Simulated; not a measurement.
# YZn (Fm-3m): Grüneisen parameters

Does YZn (Fm-3m) expand much on heating, by its phonons?

Method: DFT PBEsol, scalar-relativistic, plane waves, PAW; PAW set soft_1.

Most raw output is cut from this account.

**1. The structure**

The structure is cubic, space group Fm-3m (No. 225). The conventional cell has a = 5.830 Å, b = 5.830 Å, c = 5.830 Å, α = 90.00°, β = 90.00°, γ = 90.00°. Nearest to Y lie 6 Zn at 2.91 Å. Zn has 6 Y at 2.91 Å nearest. Farther neighbours are not listed.

As a file:

```cif
data_structure
_symmetry_space_group_name_H-M 'Fm-3m'
_symmetry_Int_Tables_number 225
_cell_length_a 5.8298
_cell_length_b 5.8298
_cell_length_c 5.8298
_cell_angle_alpha 90.000
_cell_angle_beta 90.000
_cell_angle_gamma 90.000
_cell_volume 198.14
loop_
_atom_site_label
_atom_site_type_symbol
_atom_site_symmetry_multiplicity
_atom_site_Wyckoff_symbol
_atom_site_fract_x
_atom_site_fract_y
_atom_site_fract_z
_atom_site_occupancy
Y1 Y 4 a 0.00000 0.00000 0.00000 1
Zn1 Zn 4 b 0.50000 0.00000 0.00000 1
```

**2. Phonons on a q mesh**

The cell comes from relaxations at this level that are not shown. Stability and thermal properties need the whole zone. Linear response on a 4×4×4 q mesh gives force constants as far as a supercell of that size would.

Contents of input.yaml:

```yaml
crystal:
  lattice:
    - [0.0, 2.9149133251, 2.9149133251]
    - [2.9149133251, 0.0, 2.9149133251]
    - [2.9149133251, 2.9149133251, 0.0]
  atoms:
    - { symbol: "Y", position: [0.0, 0.0, 0.0] }
    - { symbol: Zn, position: [0.5, 0.5, 0.5] }
kpoints:
  mp_grid: { grid: [12, 12, 12] }
hamiltonian:
  xc: pbesol
  pseudopotentials: { kind: paw, paw: { folder: soft_1 }, xc_functional: pbe }
scf:
  occupations: { method: methfessel_paxton, width: 0.2 }
output:
  eigenvalues: true
phonons:
  method: dfpt
  qmesh: [4, 4, 4]
  temperatures: { t_max: 1000, t_step: 50 }
  qpath:
    path:
      - [[0.0, 0.0, 0.0], [0.5, 0.0, 0.5], [0.625, 0.25, 0.625]]
      - [[0.375, 0.375, 0.75], [0.0, 0.0, 0.0], [0.5, 0.5, 0.5], [0.5, 0.25, 0.75], [0.5, 0.0, 0.5]]
    npoints: 10
```

Started as:

```bash
$ dft run input.yaml --threads 4 --pin off --max-ram 10240MiB --backend cpu --events-out ev --progress --plain --runs-dir out
```

Run time: 5.8 min. Hardware: 4 threads of Arm Neoverse V1, shared host; peak memory 3.3 GiB; 23 min of CPU time.

Numbers from this step:

| Quantity | Value |
| --- | --- |
| volume per atom | 24.77 Å³ |
| gap on the k-mesh | 0 eV |
| sum-rule residual before enforcement | 1.30e-4 eV/Å² |
| lowest frequency on the path | -70.48 cm⁻¹ |
| point group | m-3m |
| highest frequency on the path or at a solved wavevector | 175.0 cm⁻¹ |
| highest optical mode at the zone centre (no LO-TO term) | 155.6 cm⁻¹ |
| lowest optical zone-centre mode | 155.6 cm⁻¹ |
| lowest mode on the q mesh (acoustic modes at Γ apart) | -70.46 cm⁻¹ |

Frequencies (cm⁻¹) solved at each irreducible wavevector; negative means imaginary. Frequencies by wavevector, by row:

```
q in reciprocal lattice units  star  mode 1  mode 2  mode 3  mode 4  mode 5  mode 6
                        0 0 0     1       0       0       0   155.6   155.6   155.6
                     0 0 0.25     8    68.1    68.1    70.6   144.7   144.7   147.8
                     0 0 -0.5     4   107.2   107.2   112.3   120.3     126     126
                  0 0.25 0.25     6   -41.4   -41.4   105.2   133.1   159.3   159.3
                  0 0.25 -0.5    24      26    36.8    40.8   153.9   155.9   163.4
                 0 0.25 -0.25    12   -61.3   100.5   112.7   130.9   132.8   166.7
                  0 -0.5 -0.5     3   -64.1   -64.1   -62.5   167.2   167.2     175
              0.25 -0.5 -0.25     6   -70.5   -70.5   104.7   123.3   167.3   167.3
```

Symmetry leaves 8 wavevectors to solve. The lowest mode among them, the acoustic zeros apart, lies at q = (0.25, -0.5, -0.25) and is imaginary, 70.5i cm⁻¹, so the energy falls along it.

**3. Relaxing at another volume, volume ratio 0.97**

The volume is scaled by 0.97 and held; symmetry leaves nothing to relax, so this is a single point. The modes can then be followed against volume.

input.yaml, the sections that differ from step 2:

```yaml
crystal:
  lattice:
    - [0.0, 2.885467743, 2.885467743]
    - [2.885467743, 0.0, 2.885467743]
    - [2.885467743, 2.885467743, 0.0]
  atoms:
    - { symbol: "Y", position: [0.0, 0.0, 0.0] }
    - { symbol: Zn, position: [0.5, 0.5, 0.5] }
output:
  forces: true
  stress: true
  eigenvalues: true
  write_density: true
  write_potential: true
  elf: true
  volumetric_format: npy
# kpoints, hamiltonian, scf: as in step 2
# phonons: removed
```

Elapsed: 1.4 s, on 4 threads; peak memory 0.38 GiB; 4.8 s of CPU time.

Numbers from this step:

```
pressure        : 1.869 GPa
volume per atom : 24.02 Å³
```

Electrostatic potential energy in the ac plane of the conventional cell at fractional y = 0.000, with atoms of Y and Zn within 0.2 Å of it. With pseudopotentials it is smooth inside the atoms' cores, unlike the true potential.

Ten even steps from '_' (-56 eV) to '@' (12 eV), each cell a mean:
```
..::++%%@@%%==____::##@@@@##--..
::==##@@@@@@##==--++%%@@@@%%++--
####%%@@@@@@@@%%%%@@@@@@@@@@%%##
@@@@@@@@@@@@@@@@@@@@@@@@@@@@@@@@
@@@@@@@@@@@@@@%%%%%%@@@@@@@@@@@@
**##@@@@@@%%##++++**%%@@@@@@%%##
..==##@@@@##==::..--**%%@@@@++::
__..**@@@@##::..__..++%%@@%%--__
__::##@@@@##--....::++%%@@%%==__
--++%%@@@@%%++--::==##@@@@@@##==
%%@@@@@@@@@@%%######%%@@@@@@@@%%
@@@@@@@@@@@@@@@@@@@@@@@@@@@@@@@@
%%%%@@@@@@@@@@@@@@@@@@@@@@@@@@%%
++**%%@@@@@@%%##**##@@@@@@%%##++
..--**%%@@@@++::..==##@@@@##==::
__..++%%@@%%--____..**@@@@##::..
```
Columns run along a (5.8 Å; values clipped at the 3rd and 97th percentile), rows up along c (5.8 Å), edges of the conventional cell, whose origin can differ from the input's. Atoms in or near the plane, at fractional coordinates: Y at (0.00, 0.00), Y at (0.50, 0.50), Zn at (0.50, 0.00), Zn at (0.00, 0.50).

ELF in the ac plane of the conventional cell at fractional y = 0.000, with atoms of Y and Zn within 0.2 Å of it. It is the smooth field of the valence electrons, not physical close to the nuclei.

Values, 16 rows by 16 columns, each cell a mean:
```
0.68 0.83 0.66 0.20 0.23 0.26 0.12 0.02 0.01 0.06 0.21 0.27 0.17 0.42 0.81 0.74
0.83 0.76 0.41 0.14 0.27 0.31 0.21 0.12 0.10 0.17 0.26 0.32 0.17 0.24 0.63 0.81
0.47 0.32 0.14 0.15 0.32 0.38 0.31 0.26 0.25 0.28 0.36 0.38 0.22 0.13 0.24 0.42
0.16 0.16 0.19 0.27 0.33 0.32 0.27 0.23 0.22 0.25 0.30 0.33 0.30 0.22 0.17 0.17
0.26 0.30 0.36 0.37 0.27 0.15 0.14 0.20 0.23 0.18 0.14 0.20 0.33 0.38 0.32 0.27
0.19 0.23 0.31 0.36 0.19 0.14 0.41 0.66 0.70 0.55 0.26 0.14 0.30 0.36 0.26 0.21
0.04 0.11 0.23 0.30 0.16 0.32 0.76 0.83 0.80 0.82 0.55 0.18 0.25 0.28 0.17 0.06
0.00 0.04 0.19 0.26 0.16 0.47 0.83 0.68 0.54 0.80 0.70 0.23 0.22 0.25 0.10 0.01
0.01 0.06 0.21 0.27 0.17 0.42 0.81 0.74 0.68 0.83 0.66 0.20 0.23 0.26 0.12 0.02
0.10 0.17 0.26 0.32 0.17 0.24 0.63 0.81 0.83 0.76 0.41 0.14 0.27 0.31 0.21 0.12
0.25 0.28 0.36 0.38 0.22 0.13 0.24 0.42 0.47 0.32 0.14 0.15 0.32 0.38 0.31 0.26
0.22 0.25 0.30 0.33 0.30 0.22 0.17 0.17 0.16 0.16 0.19 0.27 0.33 0.32 0.27 0.23
0.23 0.18 0.14 0.20 0.33 0.38 0.32 0.27 0.26 0.30 0.36 0.37 0.27 0.15 0.14 0.20
0.70 0.55 0.26 0.14 0.30 0.36 0.26 0.21 0.19 0.23 0.31 0.36 0.19 0.14 0.41 0.66
0.80 0.82 0.55 0.18 0.25 0.28 0.17 0.06 0.04 0.11 0.23 0.30 0.16 0.32 0.76 0.83
0.54 0.80 0.70 0.23 0.22 0.25 0.10 0.01 0.00 0.04 0.19 0.26 0.16 0.47 0.83 0.68
```
Columns run along a (5.8 Å), rows up along c (5.8 Å), edges of the conventional cell, whose origin can differ from the input's. Atoms in or near the plane, at fractional coordinates: Y at (0.00, 0.00), Y at (0.50, 0.50), Zn at (0.50, 0.00), Zn at (0.00, 0.50).

Valence density in the ac plane of the conventional cell at fractional y = 0.000, with atoms of Y and Zn within 0.2 Å of it. It is the smooth field of the valence electrons, not physical close to the nuclei.

Ten steps, logarithmic in the rise over the least value, from '0' (0 e/Å³) to '9' (32 e/Å³), each cell a mean:
```
5430013785200145
4310001342100124
2100000111000011
0000000000000000
0000000010000000
2100001332100012
6410013454200125
9620024555310148
8520014554300137
4210012443100013
1100001121000001
0000000000000000
1000000000000000
3210001221000013
5420012564100134
5531014896200245
```
Columns run along a (5.8 Å), rows up along c (5.8 Å), edges of the conventional cell, whose origin can differ from the input's. Atoms in or near the plane, at fractional coordinates: Y at (0.00, 0.00), Y at (0.50, 0.50), Zn at (0.50, 0.00), Zn at (0.00, 0.50).

**4. Phonons at the other volume, volume ratio 0.97**

The phonons are repeated at this volume on the same k and q meshes.

input.yaml, the sections that differ from step 3:

```yaml
output:
  eigenvalues: true
phonons:
  method: dfpt
  qmesh: [4, 4, 4]
  temperatures: { t_max: 1000, t_step: 50 }
  qpath:
    path:
      - [[0.0, 0.0, 0.0], [0.5, 0.0, 0.5], [0.625, 0.25, 0.625]]
      - [[0.375, 0.375, 0.75], [0.0, 0.0, 0.0], [0.5, 0.5, 0.5], [0.5, 0.25, 0.75], [0.5, 0.0, 0.5]]
    npoints: 10
# crystal, kpoints, hamiltonian, scf: as in step 3
```

It took 5.8 min on 4 threads; peak memory 3.2 GiB.

This step gave:

```
sum-rule residual before enforcement                    : 1.02e-5 eV/Å²
lowest frequency on the path                            : -75.54 cm⁻¹
highest frequency on the path or at a solved wavevector : 185.2 cm⁻¹
highest optical mode at the zone centre (no LO-TO term) : 162.9 cm⁻¹
lowest optical zone-centre mode                         : 162.9 cm⁻¹
lowest mode on the q mesh (acoustic modes at Γ apart)   : -75.45 cm⁻¹
```

Frequencies (cm⁻¹) solved at each irreducible wavevector; negative means imaginary. Frequencies by wavevector, by row:

```
q in reciprocal lattice units  star  mode 1  mode 2  mode 3  mode 4  mode 5  mode 6
                        0 0 0     1       0       0       0   162.9   162.9   162.9
                     0 0 0.25     8    70.6    70.6    74.1   151.4   151.4   155.8
                     0 0 -0.5     4   111.9   111.9   116.4   128.5   130.8   130.8
                  0 0.25 0.25     6   -44.3   -44.3   109.1     140   167.7   167.7
                  0 0.25 -0.5    24    21.8    34.2    40.9   162.4     164   172.1
                 0 0.25 -0.25    12     -65   104.3   117.3   136.4   139.8   175.6
                  0 -0.5 -0.5     3   -69.4   -69.4   -67.3   176.6   176.6   185.2
              0.25 -0.5 -0.25     6   -75.5   -75.5     109     129   176.8   176.8
```

The highest optical mode at the zone centre (no LO-TO term) is 162.9 cm⁻¹, +7.3 cm⁻¹ against the base run.

**5. Relaxing at another volume, volume ratio 1.03**

The volume is scaled by 1.03 and held; symmetry leaves nothing to relax, so this is a single point. The modes can then be followed against volume.

input.yaml, the sections that differ from step 4:

```yaml
crystal:
  lattice:
    - [0.0, 2.9437757301, 2.9437757301]
    - [2.9437757301, 0.0, 2.9437757301]
    - [2.9437757301, 2.9437757301, 0.0]
  atoms:
    - { symbol: "Y", position: [0.0, 0.0, 0.0] }
    - { symbol: Zn, position: [0.5, 0.5, 0.5] }
output:
  forces: true
  stress: true
  eigenvalues: true
# kpoints, hamiltonian, scf: as in step 4
# phonons: removed
```

The job ended after 1.1 s (4 threads; peak memory 0.38 GiB).

Numbers from this step:

- pressure: -1.621 GPa
- volume per atom: 25.51 Å³

The run ends at a pressure of -1.62 GPa.

**6. Phonons at the other volume, volume ratio 1.03**

Edit input.yaml of step 5 so:

```diff
@@ -16,4 +16,11 @@
 output:
-  forces: true
-  stress: true
   eigenvalues: true
+phonons:
+  method: dfpt
+  qmesh: [4, 4, 4]
+  temperatures: { t_max: 1000, t_step: 50 }
+  qpath:
+    path:
+      - [[0.0, 0.0, 0.0], [0.5, 0.0, 0.5], [0.625, 0.25, 0.625]]
+      - [[0.375, 0.375, 0.75], [0.0, 0.0, 0.0], [0.5, 0.5, 0.5], [0.5, 0.25, 0.75], [0.5, 0.0, 0.5]]
+    npoints: 10
```

The job ended after 5.9 min (4 threads; peak memory 3.4 GiB; 23 min of CPU time).

This step gave:

| Quantity | Value |
| --- | --- |
| sum-rule residual before enforcement | 2.48e-5 eV/Å² |
| lowest frequency on the path | -65.85 cm⁻¹ |
| highest frequency on the path or at a solved wavevector | 165.3 cm⁻¹ |
| highest optical mode at the zone centre (no LO-TO term) | 148.6 cm⁻¹ |
| lowest optical zone-centre mode | 148.6 cm⁻¹ |
| lowest mode on the q mesh (acoustic modes at Γ apart) | -65.85 cm⁻¹ |

The highest optical mode at the zone centre (no LO-TO term) is 148.6 cm⁻¹, -7.0 cm⁻¹ against the base run.

**7. Grüneisen parameters**

The Grüneisen parameter of a mode is minus the logarithmic change of its frequency with volume, −d ln ω / d ln V; weighted by heat capacity it gives the expansion.

Numbers from this step:

```yaml
bulk_modulus: 58.1 GPa
```

The phonon branches at the labelled points (cm⁻¹):

```
    point  branch 1  branch 2  branch 3  branch 4  branch 5  branch 6
        Γ         0         0         0       156       156       156
  halfway       -41       -41       105       133       159       159
        X       -64       -64       -62       167       167       175
  halfway       -64       -54       -53       164       164       174
        U       -67        18        33       156       157       171
jump to K       -67        18        33       156       157       171
  halfway       -48       101       104       128       137       162
        Γ         0         0         0       156       156       156
  halfway        68        68        71       145       145       148
        L       107       107       112       120       126       126
  halfway        26        26       107       126       158       161
        W       -70       -70       105       123       167       167
  halfway       -68       -66        31       155       166       172
        X       -64       -64       -62       167       167       175
```

The same for volume x 0.97:

```
point  branch 1  branch 2  branch 3  branch 4  branch 5  branch 6
    Γ         0         0         0       163       163       163
    X       -69       -69       -67       177       177       185
    U       -72        -6        32       164       165       181
    K       -72        -6        32       164       165       181
    Γ         0         0         0       163       163       163
    L       112       112       116       128       131       131
    W       -75       -75       109       129       177       177
    X       -69       -69       -67       177       177       185
```

The same for volume x 1.03:

```
point  branch 1  branch 2  branch 3  branch 4  branch 5  branch 6
    Γ         0         0         0       148       148       148
    X       -59       -59       -58       158       158       165
    U       -63        24        34       148       149       162
    K       -63        24        34       148       149       162
    Γ         0         0         0       148       148       148
    L       103       103       108       112       121       121
    W       -66       -66       100       118       158       158
    X       -59       -59       -58       158       158       165
```

**8. Results**

| Quantity | Value |
| --- | --- |
| bulk modulus | 58.1 GPa |

**Reading.** No expansion is given, because modes are imaginary at one volume or more. The highest optical mode at Γ goes from 163 to 149 cm⁻¹ as the cell grows, a Grüneisen parameter of 1.54. Branches are matched by rank, so values near crossings are rough. With no gap, or one that is small against the smearing, the frequencies hang on the k mesh and the smearing, most of all near Kohn anomalies. The phonon runs are without spin polarisation, although the cell has an odd electron count. The PAW files were made for PBE and serve the other functionals too.

[Logs are printed without paths, hosts, clocks, repeated set-up lines and the standing remarks that a program may print on its own settings, such as how far it seeks lower states.]

[Hosts, paths, dates, database ids (printed as entryN), source tags and the programs' standing remarks are cut or masked in the printed files.]
